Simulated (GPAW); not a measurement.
# Calculated records

```cif
data_gan
_symmetry_space_group_name_H-M 'F-43m'
_symmetry_Int_Tables_number 216
_cell_length_a 4.5070
_cell_length_b 4.5070
_cell_length_c 4.5070
_cell_angle_alpha 90.000
_cell_angle_beta 90.000
_cell_angle_gamma 90.000
_cell_volume 91.55
loop_
_atom_site_label
_atom_site_type_symbol
_atom_site_symmetry_multiplicity
_atom_site_Wyckoff_symbol
_atom_site_fract_x
_atom_site_fract_y
_atom_site_fract_z
_atom_site_occupancy
Ga1 Ga 4 a 0.00000 0.00000 0.00000 1
N1 N 4 d 0.25000 0.25000 0.75000 1
_calc_subject 'How GaN absorbs and reflects light'
_calc_method 'DFT, PBE, plane-wave PAW (GPAW data sets), scalar-relativistic, RPA, optical limit (and 1 further level or step)'
_calc_program 'GPAW 26.7.0'
_calc_settings_of_one_run 'response mesh 16×16×16, line width 0.12 eV, local field cutoff 70 eV, cutoff 550 eV, RPA kernel'
_calc_cost '2 runs, 35 s in all on 1 thread of Arm Neoverse V2, shared host (the runs of this entry)'
_calc_notes 'Excitons and phonon-assisted transitions are missing; PBE gaps are as a rule too small, which pulls the onset down and ε∞ up. Distinct maxima of Im ε, read by a parabola through the highest points, lie at 5.96 eV (5.9), 6.55 eV (7.9), 7.33 eV (8.2) and 9.19 eV (5.9).'
_calc_electronic_dielectric_constant_eps_infinity_mean_over_x_y_and_z_by_symmetry_where_fewer_were_run_rpa '5.65'
_calc_main_peak_of_im_epsilon_first_axis '7.33 eV'
```

[Machine, clock and banner lines and Python warnings are left out of the logs.]

[Logs are printed without paths, hosts, clocks, repeated set-up lines and the standing remarks that a program may print on its own settings, such as how far it seeks lower states.]

[Hosts, paths, dates, database ids (printed as entryN), source tags and the programs' standing remarks are cut or masked in the printed files.]
